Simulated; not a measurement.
# LaMgNi4 (F-43m): phonon-mediated transition temperature, part 2 of 2

What Tc do the phonons of LaMgNi4 (F-43m) give, and how does it depend on μ*? The cell shown first is a relaxed one, from steps not shown here.

DFT PBEsol, scalar-relativistic, plane waves, PAW.

So far, log mean phonon energy ħω_log (meV): step 2 (resistivity: q 2×2×2, k 8×8×8, scattering 12×12×12) 16.5.

## (3) Electron–phonon run: q 3×3×3, k 9×9×9, scattering 12×12×12

The next rung changes the q mesh, which sets the reach of the force constants and couplings; the k mesh of the density and its response.

Input file input.yaml:

```yaml
crystal:
  lattice:
    - [0.0, 3.5133294927, 3.5133294927]
    - [3.5133294927, 0.0, 3.5133294927]
    - [3.5133294927, 3.5133294927, 0.0]
  atoms:
    - { symbol: La, position: [0.0, 0.0, 0.0] }
    - { symbol: Mg, position: [0.25, 0.25, 0.25] }
    - { symbol: Ni, position: [0.6234177758, 0.6234177758, 0.6234177758] }
    - { symbol: Ni, position: [0.6234177758, 0.6234177758, 0.1297466726] }
    - { symbol: Ni, position: [0.1297466726, 0.6234177758, 0.6234177758] }
    - { symbol: Ni, position: [0.6234177758, 0.1297466726, 0.6234177758] }
kpoints:
  mp_grid: { grid: [9, 9, 9] }
hamiltonian:
  xc: pbesol
scf:
  occupations: { method: methfessel_paxton, width: 0.2 }
output:
  eigenvalues: true
phonons:
  method: dfpt
  qmesh: [3, 3, 3]
  temperatures: { t_max: 1000, t_step: 50 }
  qpath:
    path:
      - [[0.0, 0.0, 0.0], [-0.5, -0.5, 0.0], [-0.375, -0.375, 0.25]]
      - [[-0.375, 0.0, 0.375], [0.0, 0.0, 0.0], [0.0, 0.0, 0.5], [-0.5, -0.25, 0.25], [-0.5, -0.5, 0.0]]
    npoints: 6
  electrical_resistivity:
    mesh: [12, 12, 12]
    temperatures: [20.0, 50.0, 80.0, 100.0, 150.0, 200.0, 273.0, 300.0, 400.0, 500.0, 600.0, 800.0]
  superconductivity: { mesh: [12, 12, 12] }
```

Run with:

```bash
$ dft run input.yaml --threads 16 --pin off --max-ram 61440MiB --backend cuda --events-out ev --progress --plain --runs-dir out
```

Numbers of over 12 decimals in the logs are rounded to 6 here.

What it wrote:

```text
[...]
concurrent solve slots: 12 of 16 are kept, ahead of what memory takes: no pass of the eigensolver takes more rounds on 12
[...]
Crystal: 6 atoms, lattice volume = 86.733 Å³
Basis set: ecut = 420 eV, 1687 PW (Γ), exchange–correlation on 72×72×72 points (8 copies of the dense FFT grid, shifted against one another)
Bands: 56, of which v1, the nominal top of the filled ones, is band 47 counted from 1 (46 counted from 0)
Symmetry: 24 space group operations
k-points: 35 of 729 (time reversal used)
[...]
SCF iter   1: F=—  HF=-31295.059911 eV  |F-HF|=—  |Δ(HF+E_count)|=         —  Δρ=2.98e-2  dr2=5.47e-1  ethr=1.77e-3  ⟨swp⟩=4.9  Hψ=6101  notcnv=0
[...]
SCF iter   2: F=—  HF=-31295.008480 eV  |F-HF|=—  |Δ(HF+E_count)|=   5.14e-2  S|Δr|=    0.00e0  Δρ=6.03e-3  dr2=3.15e-2  ethr=5.88e-4  ⟨swp⟩=2.0  Hψ=2382  notcnv=0  defer=3
[...]
SCF iter  12: F=-31295.004551 eV  HF=-31295.004551 eV  |F-HF|=3.64e-12  |Δ(HF+E_count)|=  1.46e-11  S|Δr|=    0.00e0  Δρ=4.55e-8  dr2=1.34e-12  ethr=1.00e-12  ⟨swp⟩=5.0  Hψ=8973  notcnv=0
SCF 1 converged in 12 iterations: F = -31295.004551 eV  dr2 = 1.34e-12
[...]
NSCF: frozen V_eff on 35 k-points
[...]
SCF 2 converged in 12 iterations: F = -31295.004551 eV  dr2 = 1.31e-12
[...]
SCF converged after 12 iterations
[...]
vibrations of 27 cells: unjudged by the run; compare a larger repeat
[...]
--- Superconductivity: potentials and phonons of a 3×3×3 supercell ---
           mesh         λ    ħω_log (meV)  μ* declared at (meV)
       12×12×12    0.2432          16.631               18.734
          6×6×6    0.2761          16.809               18.887
          3×3×3    0.0934          16.832               19.048
  λ by the species' shares of the modes' patterns: La 0.0464, Mg 0.0140, Ni 0.1828
[...]
0.08      0.031         0.031    none_found    none_found    none_found    none_found     none_found
      0.10      0.007         0.007    none_found    none_found    none_found    none_found     none_found
      0.12      0.001         0.001    none_found    none_found    none_found    none_found     none_found
      0.13      0.000         0.000    none_found    none_found    none_found    none_found     none_found
      0.14      0.000         0.000    none_found    none_found    none_found    none_found     none_found
      0.16      0.000         0.000    none_found    none_found    none_found    none_found     none_found
      0.20      0.000         0.000    none_found    none_found    none_found    none_found     none_found
  none_found: no transition down to 0.1 K
[...]
vibrations of 27 cells: unjudged by the run; compare a larger repeat
[...]
```

Wall time 67 s (1 × NVIDIA GB200 with 16 threads of Arm Neoverse V2, shared host); peak memory 7.5 GiB.

Numbers from this step:

| Quantity | Value |
| --- | --- |
| zero-point energy | 0.1878 eV/cell |
| highest frequency, solved or plainly interpolated | 278.6 cm⁻¹ |
| resistivity at 300 K | 29.34 μΩ cm |
| coupling constant λ | 0.2432 |
| density of states at the Fermi level | 3.073 states/eV a spin and cell |
| log mean phonon energy ħω_log | 16.63 meV |
| transport coupling constant λ_tr | 0.2678, 0.2678, 0.2678 (xx, yy, zz) |
| Drude plasma energy | 3.177, 3.177, 3.177 eV (xx, yy, zz) |
| second-moment phonon energy ħω₂ | 18.73 meV |

An empty cell: under 1 mK by a formula, or no transition down to the floor of the Eliashberg search. Transition temperatures:

```
  μ*  McMillan Tc (K)  Allen–Dynes Tc (K)
0.08           0.0309              0.0312
 0.1          0.00664             0.00669
0.12                -                   -
0.13                -                   -
0.14                -                   -
0.16                -                   -
 0.2                -                   -
```

The Eliashberg function α²F has structure finer than the step of the table below, so its rows give means over 1 meV, whole bins alone (the curve runs from 0.135 to 34.4 meV). Peaks (meV: height): α²F 13.1: 0.171, 15.8: 0.276, 18.5: 0.244, 21.5: 0.178, 22.0: 0.205, 25.0: 0.196, 28.8: 0.164; α²F tr 13.1: 0.184, 15.0: 0.159, 15.8: 0.312, 18.5: 0.267, 21.5: 0.197, 22.0: 0.223, 25.2: 0.184.

Table of Eliashberg function α²F by phonon energy; means over each step:

```
phonon energy (meV)      α²F   α²F tr
                  1        0        0
                  2   1.1e-4   3.4e-5
                  3   4.7e-4   2.7e-4
                  4  0.00108   9.5e-4
                  5  0.00226  0.00253
                  6  0.00459  0.00591
                  7  0.00868   0.0118
                  8   0.0156   0.0204
                  9   0.0387   0.0440
                 10   0.0692   0.0702
                 11   0.0105   0.0117
                 12   0.0303   0.0299
                 13    0.137    0.149
                 14    0.106    0.128
                 15    0.108    0.137
                 16    0.210    0.239
                 17    0.149    0.180
                 18    0.180    0.207
                 19    0.139    0.145
                 20   0.0579   0.0655
                 21   0.0878   0.0955
                 22    0.151    0.162
                 23  0.00931  0.00837
                 24  0.00483  0.00419
                 25    0.159    0.148
                 26   0.0931   0.0967
                 27   0.0505   0.0537
                 28    0.107    0.106
                 29   0.0692   0.0538
                 30   0.0305   0.0345
                 31   0.0476   0.0477
                 32   0.0483   0.0435
                 33   0.0214   0.0242
```

The Eliashberg function α²F has structure finer than the step of the table below, so its rows give means over 2 meV, whole bins alone (the curve runs from 0.135 to 34.4 meV). Peaks (meV: height): α²F 15.8: 0.276, 18.5: 0.244, 22.0: 0.205, 25.0: 0.196; La 9.9: 0.079, 13.1: 0.0562, 15.0: 0.0414, 30.9: 0.0101; Mg 9.9: 0.012, 28.2: 0.0471, 30.4: 0.0433, 30.9: 0.0462; Ni 15.8: 0.248, 18.5: 0.224, 22.0: 0.196, 25.0: 0.193.

Table of Eliashberg function α²F by phonon energy; means over each step:

```
phonon energy (meV)      α²F       La       Mg       Ni
                  2   1.5e-4   4.6e-5        0   8.8e-5
                  4  0.00114   4.5e-4   6.1e-5   6.3e-4
                  6  0.00481  0.00204   3.3e-4  0.00245
                  8   0.0171  0.00880  0.00127  0.00698
                 10   0.0519   0.0354  0.00539   0.0111
                 12   0.0471   0.0153  0.00165   0.0301
                 14    0.117   0.0346  0.00318   0.0788
                 16    0.173   0.0221  0.00297    0.148
                 18    0.171   0.0134  0.00284    0.155
                 20   0.0633  0.00473   8.4e-4   0.0577
                 22    0.112  0.00358  0.00238    0.106
                 24   0.0362   1.3e-4   2.5e-4   0.0358
                 26    0.100   7.0e-4  0.00307   0.0967
                 28   0.1000  0.00111   0.0212   0.0777
                 30   0.0333  0.00434   0.0258  0.00309
                 32   0.0423   7.5e-4  0.00402   0.0375
```

## (4) Results

```yaml
meshes: q 3×3×3, k 9×9×9, scattering 12×12×12
coupling_constant_lambda: 0.243
log_mean_phonon_energy_omega_log: 16.6 meV
allen_dynes_tc_at_mu_star_0p1: 0.00669 K
```

What this shows: In the last run (PBEsol, q 3×3×3, k 9×9×9, scattering 12×12×12), with λ = 0.24 and ħω_log = 16.6 meV, Tc at μ* = 0.13 is under 1 mK by the formulas. In that run Allen and Dynes's formula gives no transition above 0.05 K at μ* = 0.10 or more. By the run's own test λ is not converged in the fine mesh: it moves by 14 % between the two finest. The run's transport test calls it not converged in the mesh; ρ(300 K) moves by 17 % in the component that moves most. The runs are not spin-polarised; where the real material orders magnetically, these values do not describe it. Over the runs, λ takes the values 0.248 and 0.243, in the order shown. μ* is a typed number, phonons are harmonic, and spin fluctuations are left out; with λ this near or under μ*(1 + 0.62 λ), the formulas give Tc only to its order of magnitude, or none.

[Logs are printed without paths, hosts, clocks, repeated set-up lines and the standing remarks that a program may print on its own settings, such as how far it seeks lower states.]

[Hosts, paths, dates, database ids (printed as entryN), source tags and the programs' standing remarks are cut or masked in the printed files.]
